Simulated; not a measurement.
## PbS (Galena, Fm-3m): heat capacity C_V against temperature, fitted and tested on a withheld row

The database entry behind the starting cell differs from later determinations by our own check (about 0.1 % short), so it need not match the best structure at ambient conditions.

System: PbS (Galena, Fm-3m), 1 Pb and 1 S in the cell. Cell as run: a = 4.249, b = 4.249, c = 4.249 Å, angles 60.0, 60.0, 60.0°, 2 atoms. From the study “Lattice dynamics of PbS (Galena, Fm-3m)”.

Method: DFT PBE, scalar-relativistic, plane waves, PAW. Settings shared by all rows: cutoff 420 eV, 12×12×12 k-mesh, 4×4×4 q-mesh, fixed occupations. Without the field, the optical modes at Γ form one degenerate level at 42 cm⁻¹. With the macroscopic field of the longitudinal modes the top of the zone-centre spectrum lies at 204 cm⁻¹, against 42 cm⁻¹ without it. Spin-orbit coupling is left out, which can matter for the heavy elements here. These are harmonic frequencies at zero temperature: anharmonic shifts, linewidths and thermal expansion are left out.

Harmonic thermodynamic functions per atom, from the density of states. Interpolated from a 4×4×4 q mesh.

The table, with one value held back:

```csv
temperature (K),heat capacity C_V (J/mol-atom/K)
0,0.00
50,13.49
100,20.10
200,23.47
300,?
400,24.55
500,24.69
600,24.77
700,24.81
800,24.84
900,24.86
1000,24.88
```

Q: Choose a law, fit it, and give the withheld heat capacity C_V (temperature = 300 K).

**Law.** At high temperature the harmonic heat capacity approaches 3R as C_V = 3R (1 − Θ²/20T² + b/T⁴), a parabola in 1/T², with Θ the second-moment Debye temperature. Only rows above 0.85 × 3R are used. In symbols, C_V = c0 + c1 w + c2 w², w = 10⁴/T², with heat capacity C_V in J/mol-atom/K.

**Fit.** Least squares on 8 rows gives c0 = 24.9406, c1 = -6.3489 and c2 = 1.8651.

| temperature (K) | w | computed | fit | computed − fit |
| --- | --- | --- | --- | --- |
| 200 | 0.25 | 23.47 | 23.470 | 0.000 |
| 400 | 0.0625 | 24.55 | 24.551 | -0.001 |
| 500 | 0.04 | 24.69 | 24.690 | 0.000 |
| 600 | 0.027778 | 24.77 | 24.766 | 0.004 |
| 700 | 0.020408 | 24.81 | 24.812 | -0.002 |
| 800 | 0.015625 | 24.84 | 24.842 | -0.002 |
| 900 | 0.012346 | 24.86 | 24.863 | -0.003 |
| 1000 | 0.01 | 24.88 | 24.877 | 0.003 |

The intercept, 24.94, stands against 3R = 24.94 J/(mol K). From the linear term, Θ = √(−20 × 10⁴ c1 / c0) = 226 K.

**Prediction.** At temperature = 300 K, w = 0.11111, so the law predicts 24.258 J/mol-atom/K. The computed value is 24.26 J/mol-atom/K, within one unit of its last digit of the prediction. The row lies between fitted rows, so this is an interpolation. The miss is of the size of the rounding of the printed values.

The run (DFPT phonons, PBE, PbS, 2 atoms, k-mesh 12×12×12, cutoff 420 eV, q-mesh 4×4×4) took 4 min on 4 threads of Arm Neoverse V1, shared host.

[Logs are printed without paths, hosts, clocks, repeated set-up lines and the standing remarks that a program may print on its own settings, such as how far it seeks lower states.]

[Hosts, paths, dates, database ids (printed as entryN), source tags and the programs' standing remarks are cut or masked in the printed files.]
